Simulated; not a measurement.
AlBO3 (R-3c), computed twice by G0W0.

```xyz
10
Lattice="2.2319 1.2886 4.5817 -2.2319 1.2886 4.5817 0.0000 -2.5772 4.5817" Properties=species:S:1:pos:R:3 pbc="T T T"
Al    0.0000    0.0000    0.0000
Al    0.0000    0.0000    6.8725
B     0.0000    0.0000    3.4363
B     0.0000    0.0000   10.3088
O     0.8525    1.2886    8.0179
O    -1.5422    0.0940    8.0179
O     0.6897   -1.3826    8.0179
O    -0.8525   -1.2886    5.7271
O     1.5422   -0.0940    5.7271
O    -0.6897    1.3826    5.7271
```

The cell and positions come from the Crystallography Open Database and are kept as given unless a step says otherwise. PAW set soft_2, made with PBE.

The first (start PBE, 4×4×4 mesh, 329 empty bands, screening to 150 eV; 1 × NVIDIA H100 80GB HBM3 (shared by 3 runs) with 3 threads of AMD EPYC 7R13 (Zen 3), shared host) gave, on its mesh: starting gap 5.94 eV, G0W0 gap 8.56 eV, RPA ε∞ (mean) 3.06, 15 s.

The second gave: starting gap 5.94 eV, G0W0 gap 8.45 eV, RPA ε∞ (mean) 3.10, 6.9 s.

Q: What was changed in the input? Choose among start, files, mesh, bands and cutoff, frequency model or another key.

Changed: empty bands from 329 to 116 and screening cutoff (eV) from 150.0 to 75.0. The starting gap stayed, which rules out the functional and points to the GW step. Other changes could give like numbers; this is the one that was made.

Limits: not at the basis limit.

[Paths, hosts, dates, memory and timing lines, banners, echoed tables and standing remarks are left out of the program output.]

[Logs are printed without paths, hosts, clocks, repeated set-up lines and the standing remarks that a program may print on its own settings, such as how far it seeks lower states.]

[Runs of the session that timed out or met a known fault of the program may be left out.]

[Cells called generated may have been cut or substituted from an entry of the Crystallography Open Database or the Materials Project.]

[Hosts, paths, dates, database ids (printed as entryN), source tags and the programs' standing remarks are cut or masked in the printed files.]
